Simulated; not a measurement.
# CuO (Tenorite): optical spectrum from first principles

What colour and refractive index does CuO (Tenorite) have at this level of theory?

Calculated with an electronic-structure code; DFT, PBE, plane-wave PAW, default files, scalar-relativistic, independent-particle optical response without local fields.

### Step 1. The structure

The structure is monoclinic, space group Cc (No. 9). The conventional cell has a = 4.689 Å, b = 3.427 Å, c = 5.132 Å, α = 90.00°, β = 99.65°, γ = 90.00°. Cu has 4 O at 1.91 to 2.02 Å nearest. Nearest to O lie 4 Cu at 1.91 to 2.02 Å. Farther neighbours and most contacts between anions are not listed.

Structure file:

```cif
data_structure
_symmetry_space_group_name_H-M 'Cc'
_symmetry_Int_Tables_number 9
_cell_length_a 4.6893
_cell_length_b 3.4268
_cell_length_c 5.1321
_cell_angle_alpha 90.000
_cell_angle_beta 99.653
_cell_angle_gamma 90.000
_cell_volume 81.30
loop_
_atom_site_label
_atom_site_type_symbol
_atom_site_symmetry_multiplicity
_atom_site_Wyckoff_symbol
_atom_site_fract_x
_atom_site_fract_y
_atom_site_fract_z
_atom_site_occupancy
Cu1 Cu 4 a 0.25000 0.75320 0.50000 1
O1 O 4 a 0.48850 0.08290 0.75370 1
```

### Step 2. Ground state and bands

First the ground state: is it a metal or has it a gap?

This step: DFT, PBE, plane-wave PAW, default files, scalar-relativistic, ground state.

File input.yaml:

```yaml
crystal:
  lattice:
    - [2.34465, -1.7134, 0.0]
    - [2.34465, 1.7134, 0.0]
    - [-0.8605543552, 0.0, 5.0594363927]
  atoms:
    - { symbol: Cu, position: [0.4968, 0.0032, 0.5] }
    - { symbol: Cu, position: [0.0032, 0.4968, 0.0] }
    - { symbol: O, position: [0.4056, 0.5714, 0.7537] }
    - { symbol: O, position: [0.5714, 0.4056, 0.2537] }
kpoints:
  mp_grid: { grid: [8, 8, 5] }
  band_path:
    path:
      - [[0.0, 0.0, 0.0], [-0.5, -0.5, 0.0], [-0.52494629, -0.52494629, 0.32564155], [-0.5, -0.5, 0.5], [-0.63367809, -0.36632191, 0.5]]
      - [[-0.36632191, 0.36632191, 0.5], [0.0, 0.0, 0.5], [-0.47505371, -0.47505371, 0.67435845]]
      - [[-0.5, -0.5, 0.0], [-0.61263141, -0.38736859, 0.0]]
      - [[-0.38736859, 0.38736859, 0.0], [0.0, 0.0, 0.0], [-0.5, 0.0, 0.0]]
      - [[-0.5, 0.0, 0.5], [0.0, 0.0, 0.0]]
    npoints: 6
scf:
  occupations: { method: fermi_dirac, width: 0.05 }
  n_extra_bands: 8
hamiltonian:
  xc: pbe
  pseudopotentials: { kind: paw }
output:
  forces: true
  stress: true
  populations: true
  write_bands: true
  write_density: true
  write_potential: true
  elf: true
  volumetric_format: npy
```

Launch:

```
$ dft run input.yaml --threads 4 --pin off --max-ram 8192MiB --backend cpu --events-out ev --progress --plain --runs-dir out
```

Numbers of over 12 decimals in the logs are rounded to 6 here.

Log:

```text
scf.n_extra_bands = 8 over 25 filled bands (N_el = 50.0): the run solves 33 bands
Engine: dft, x86_64-unknown-linux-gnu
Pseudopotentials: kind: paw
Pseudopotential: Cu, paw, valence charge 19, recommended cutoff 420 eV (normal), Cu.paw
Pseudopotential: O, paw, valence charge 6, recommended cutoff 420 eV (normal), O.paw
Functional definition: PBE
  parameter kappa = 0.804
  parameter beta = 0.066725
  exchange = pbe_x(kappa = kappa, mu = beta*pi^2/3)
  correlation = pbe_c(beta = beta)
Crystal: 4 atoms, lattice volume = 40.651 Å³
Basis set: ecut = 420 eV, 789 PW (Γ), exchange–correlation on 40×40×72 points (8 copies of the dense FFT grid, shifted against one another)
Bands: 33, of which v1, the nominal top of the filled ones, is band 25 counted from 1 (24 counted from 0)
Symmetry: 2 space group operations
Space group: Cc (ITA 9), of the structure as read, at distance tolerance 3.4e-5 Å
k-points: 93 of 320 (time reversal used)
Non-local potential: Cu, projectors of the file, l = 0: 3, l = 1: 2, l = 2: 3, l = 3: 1
Non-local potential: O, projectors of the file, l = 0: 2, l = 1: 2, l = 2: 1
PAW form: soft (Blöchl's): semilocal exchange-correlation on the pseudo side does not see the compensation charge
PAW one-centre angular grid: Cu, 590 points (default); XC on 64 Gauss nodes
PAW one-centre angular grid: O, 110 points (default); XC on 64 Gauss nodes
Initial density: superposition of atomic densities (neutral atoms: chi_scale 0, normalization atom), corrected by the library's trained network
Initial wavefunctions: pseudopotential atomic-orbital guess
Functional: x = pbe(κ = 0.804, μ = 0.219515), c = pbe(β = 0.066725)
SCF iter   1: F=—  HF=-14382.318158 eV  |F-HF|=—  |Δ(HF+E_count)|=         —  Δρ=4.97e-3  dr2=2.50e-3  ethr=1.77e-3  ⟨swp⟩=5.7  Hψ=11241  notcnv=0  defer=75
preconditioner: auto → Kerker (q_TF=auto, 2.824 Å⁻¹)  [metal: Δε(μ)=0.054 eV  Ē_g=14.092 eV  σ=0.050 eV  W_gap=0.27  n_scr=20 (ndim 8)  ℏωp=34.0 eV  f_vac=0.000  D(μ)=1.97/eV (n_scr^D=20)]
SCF iter   2: F=—  HF=-14382.317769 eV  |F-HF|=—  |Δ(HF+E_count)|=   3.89e-4  Δρ=2.47e-3  dr2=7.67e-4  ethr=4.99e-6  ⟨swp⟩=2.0  Hψ=5383  notcnv=0  defer=126
SCF iter   3: F=—  HF=-14382.317617 eV  |F-HF|=—  |Δ(HF+E_count)|=   1.52e-4  Δρ=3.72e-4  dr2=4.73e-5  ethr=1.53e-6  ⟨swp⟩=2.1  Hψ=3222  notcnv=0  defer=126
SCF iter   4: F=—  HF=-14382.317620 eV  |F-HF|=—  |Δ(HF+E_count)|=   2.33e-6  Δρ=1.27e-4  dr2=5.96e-6  ethr=9.46e-8  ⟨swp⟩=2.1  Hψ=4428  notcnv=0  defer=126
SCF iter   5: F=—  HF=-14382.317620 eV  |F-HF|=—  |Δ(HF+E_count)|=   9.26e-7  Δρ=3.62e-5  dr2=4.96e-7  ethr=1.19e-8  ⟨swp⟩=2.0  Hψ=4405  notcnv=0  defer=126
SCF iter   6: F=-14382.317621 eV  HF=-14382.317621 eV  |F-HF|=5.76e-9  |Δ(HF+E_count)|=   1.57e-7  Δρ=1.29e-5  dr2=3.23e-8  ethr=2.00e-10  ⟨swp⟩=10.5  Hψ=20090  notcnv=0
SCF 1 converged in 6 iterations: F = -14382.317621 eV  dr2 = 3.23e-8
  greatest PAW one-centre occupation: 1.000 electrons in one spin orbital (limit 2), on the Cu atom at site 1 (counted from 0), in its partial waves of l = 0
NSCF: frozen V_eff on 65 k-points
SCF converged after 6 iterations
Free energy (F): -14382.317621 eV
Harris-Foulkes:  -14382.317621 eV  (|F-HF|=5.76e-9)
Internal energy: -14382.300546 eV  (E = F + TS)
E sigma→0 (E₀):  -14382.309084 eV
Entropy (-TS):   -0.017074 eV (-4.269 meV/atom)
Fermi energy:    12.198563 eV
--- Per-component energies (eV) ---
  E_band       = -856.557682
  E_kinetic    = 943.108410
  E_local      = -9675.825729  (includes V_loc(G=0)·N_el)
  E_nonlocal   = 879.218046
  E_hartree    = 4191.753447
  E_xc         = -323.894028
  E_vxc        = -415.796853  (∫ρ·V_xc dr)
  E_paw        = -3639.828786  (= ΣΔE_a)
  E_vpaw       = -970.784995  (= ΣTr[D̂ρ^β])
  E_aug_tail   = 0.005471  (compensation charges beyond the density's cutoff)
  E_ewald      = -6756.837377
  E_smearing   = -0.017074  (= −TS)
  E_closure    = -0.000000  (closes the sum)
  Σ components = -14382.317621   (vs F -14382.317621, Δ=0.00e0)
--- Forces (eV/Å), atoms counted from 1 ---
  atom   1  Cu    -0.62764363    -0.34816836     0.24185202
  atom   2  Cu    -0.62764363     0.34816836     0.24185202
  atom   3  O      0.62764463    -0.30999917    -0.24184705
  atom   4  O      0.62764463     0.30999917    -0.24184705
  max |Σ_I F_I| component: 9.93e-6 eV/Å
--- Stress (GPa, compression-positive) ---
        5.505600       0.000000      -1.701493
        0.000000       6.736244       0.000000
       -1.701503       0.000000       4.902662
  P = ⅓ Tr σ = 5.7148 GPa (57.148 kbar)
--- Band table (eV; the first three rows and the last of 93) ---
  k-point 0: bands = [... 21 lower, 9.9883, 10.0704, 10.5487, 12.4061, 13.1113, 13.8698, 18.1952, 20.3016, ... 4 higher]
  k-point 1: bands = [... 21 lower, 10.1185, 10.3588, 10.4516, 12.3746, 12.9643, 14.4040, 17.6294, 21.1447, ... 4 higher]
  k-point 2: bands = [... 21 lower, 10.0907, 10.6011, 10.7192, 12.3469, 12.6106, 15.5074, 16.6339, 22.8538, ... 4 higher]
  k-point 92: bands = [... 21 lower, 10.4766, 10.8638, 10.9559, 11.5141, 12.1590, 16.8237, 17.9780, 20.8054, ... 4 higher]
--- Löwdin populations: 4 sites ---
  site symbol       q [e]
     0     Cu     17.9977
     1     Cu     17.9977
     2      O      6.8927
     3      O      6.8927
  spilling = 0.004383 (of n_electrons = 50.000000)
```

The job ended after 4.1 s (4 threads of AMD EPYC 9R14 (Zen 4), shared host; peak memory 0.44 GiB; 12 s of CPU time).

The column dr2 measures how far the density is from self-consistency, as an energy; F and HF (Harris–Foulkes) agree once it is small.

This run has no spin polarisation, although Cu can carry a moment.

This step gave:

* free energy: -14382.3176 eV
* Fermi energy: 12.20 eV
* electrons: 50
* symmetry operations: 2
* pressure: 5.715 GPa
* volume: 40.65 Å³
* gap on the path: 0 eV

There are states at the Fermi level within the smearing, so the occupations stay smeared and the carriers get a Drude term. The cell is left with a pressure of 5.7 GPa and forces up to 0.76 eV/Å, as it stands unrelaxed at this level.

The electronic bands at the labelled points (eV, zero at the Fermi level; # counts the bands kept):

```
     point    #12    #13    #14    #15    #16   #17   #18    #19
         Γ  -2.21  -2.13  -1.65   0.21   0.91  1.67  6.00   8.10
   halfway  -1.86  -1.75  -1.28  -0.44   0.39  3.93  6.80   8.80
         Y  -2.11  -1.66  -1.22  -0.65   1.06  3.33  7.00   8.49
   halfway  -2.03  -1.56  -1.24  -0.67   0.80  3.58  6.78   8.44
         F  -1.84  -1.33  -1.32  -0.66   0.19  4.22  6.11   8.66
   halfway  -1.71  -1.34  -1.26  -0.61  -0.12  4.67  5.69   8.73
         L  -1.65  -1.30  -1.30  -0.41  -0.41  5.18  5.18   8.95
   halfway  -1.71  -1.38  -1.38  -0.33  -0.33  5.41  5.41   8.96
         I  -1.80  -1.48  -1.48  -0.28  -0.28  5.82  5.82   9.04
jump to I1  -1.80  -1.48  -1.48  -0.28  -0.28  5.82  5.82   9.04
   halfway  -1.93  -1.47  -1.47  -0.33  -0.33  5.41  5.41  10.47
         Z  -2.23  -1.48  -1.48   0.24   0.24  3.88  3.88  11.63
   halfway  -1.94  -1.70  -1.60  -0.68  -0.04  5.03  5.35  10.16
        F1  -1.84  -1.33  -1.32  -0.66   0.19  4.22  6.11   8.66
 jump to Y  -2.11  -1.66  -1.22  -0.65   1.06  3.33  7.00   8.49
   halfway  -2.09  -1.59  -1.24  -0.89   1.01  3.81  7.15   8.05
        X1  -2.00  -1.40  -1.33  -1.28   0.89  4.84  7.15   7.64
 jump to X  -2.00  -1.40  -1.33  -1.28   0.89  4.84  7.15   7.64
   halfway  -1.99  -1.77  -1.58  -0.55   0.72  4.35  6.61   8.93
         Γ  -2.21  -2.13  -1.65   0.21   0.91  1.67  6.00   8.10
   halfway  -1.82  -1.78  -1.61  -0.09   0.58  3.56  6.74   8.14
         N  -1.59  -1.49  -1.39  -0.04   0.29  4.85  6.26   6.90
 jump to M  -2.14  -1.72  -1.59  -0.10   0.73  5.09  6.47   8.05
   halfway  -1.96  -1.88  -1.57  -0.13   0.43  3.88  6.23   9.30
         Γ  -2.21  -2.13  -1.65   0.21   0.91  1.67  6.00   8.10
```

ELF in the ac plane of the conventional cell at fractional y = 0.247, with atoms of Cu within 0.2 Å of it. It is the smooth field of the valence electrons, not physical close to the nuclei.

Ten even steps from '_' (0.04) to '@' (0.82), each cell a mean:
```
__::==%%++::..::::__________
....::--::::==**++::________
::........++@@@@%%==..____..
::..____--%%@@@@%%==..__..::
..______--%%@@@@**::........
________::++**++::..::::....
__________..::....--##**--..
..______________::++@@##--..
==--..__________..--++--..::
%%##--______............--##
@@%%==..__..::::..____::##@@
@@%%--____..::::..____--%%@@
##==............______--**%%
--..::====::..________..--==
....++@@%%--..______________
```

Electrostatic potential energy in the ac plane of the conventional cell at fractional y = 0.247, with atoms of Cu within 0.2 Å of it. With pseudopotentials it is smooth inside the atoms' cores, unlike the true potential.

Ten even steps from '0' (-43 eV) to '9' (16 eV), each cell a mean:
```
95000389999999
97324799999999
99878876899999
99999855899999
99999977998789
99999999853358
99999999610027
99999999500028
99999999610158
89999999865688
68999999999996
68999999999996
89755799999998
97301389999999
95000279999999
```

[end of part 1 of 2]

[Logs are printed without paths, hosts, clocks, repeated set-up lines and the standing remarks that a program may print on its own settings, such as how far it seeks lower states.]

[Hosts, paths, dates, database ids (printed as entryN), source tags and the programs' standing remarks are cut or masked in the printed files.]
